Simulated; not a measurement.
# Pt (Fm-3m, 1 atom in the cell): heat capacity C_V against temperature, fitted and tested on a withheld row

System: Pt (Fm-3m, 1 atom in the cell), 1 Pt in the cell. Cell as run: a = 2.770, b = 2.770, c = 2.770 Å, angles 60.0, 60.0, 60.0°, 1 atoms. From the study “Pt (Fm-3m, 1 atom in the cell): phonons and vibrational spectra”.

Method: DFT PBEsol, scalar-relativistic, plane waves, PAW. Settings shared by all rows: cutoff 420 eV, 24×24×24 k-mesh, 4×4×4 q-mesh, Methfessel-Paxton occupations, smearing width 0.2 eV. Spin-orbit coupling is left out, which can matter for the heavy elements here. These are harmonic frequencies at zero temperature: anharmonic shifts, linewidths and thermal expansion are left out.

Harmonic thermodynamic functions per atom, from the density of states. Interpolated from a 4×4×4 q mesh.

Results; the value marked ? is withheld:

```
temperature (K)  heat capacity C_V (J/mol-atom/K)
              0                              0.00
             50                             10.60
            100                             19.21
            200                             23.27
            300                                 ?
            400                             24.50
            500                             24.66
            600                             24.75
            700                             24.80
            800                             24.83
            900                             24.86
           1000                             24.87
```

Q: Choose a law, fit it, and give the withheld heat capacity C_V (temperature = 300 K).

**Law.** At high temperature the harmonic heat capacity approaches 3R as C_V = 3R (1 − Θ²/20T² + b/T⁴), a parabola in 1/T², with Θ the second-moment Debye temperature. Only rows above 0.85 × 3R are used. In symbols, C_V = c0 + c1 w + c2 w², w = 10⁴/T², with heat capacity C_V in J/mol-atom/K.

**Fit.** Least squares on 8 rows gives c0 = 24.9457, c1 = -7.2378 and c2 = 2.1385.

```
temperature (K)         w  computed     fit  computed − fit
            200      0.25     23.27  23.270           0.000
            400    0.0625     24.50  24.502          -0.002
            500      0.04     24.66  24.660           0.000
            600  0.027778     24.75  24.746           0.004
            700  0.020408     24.80  24.799           0.001
            800  0.015625     24.83  24.833          -0.003
            900  0.012346     24.86  24.857           0.003
           1000      0.01     24.87  24.874          -0.004
```

The intercept, 24.95, stands against 3R = 24.94 J/(mol K). From the linear term, Θ = √(−20 × 10⁴ c1 / c0) = 241 K.

**Prediction.** At temperature = 300 K, w = 0.11111, so the law predicts 24.168 J/mol-atom/K. The computed value is 24.17 J/mol-atom/K, within one unit of its last digit of the prediction. The row lies between fitted rows, so this is an interpolation. The miss is of the size of the rounding of the printed values.

Cost of the run (DFPT phonons, PBEsol, Pt, 1 atom, k-mesh 24×24×24, cutoff 420 eV, q-mesh 4×4×4): 4.8 min of wall time on 4 threads of Intel Xeon Platinum 8375C at 2.90GHz (Ice Lake), shared host.

[Logs are printed without paths, hosts, clocks, repeated set-up lines and the standing remarks that a program may print on its own settings, such as how far it seeks lower states.]

[Hosts, paths, dates, database ids (printed as entryN), source tags and the programs' standing remarks are cut or masked in the printed files.]
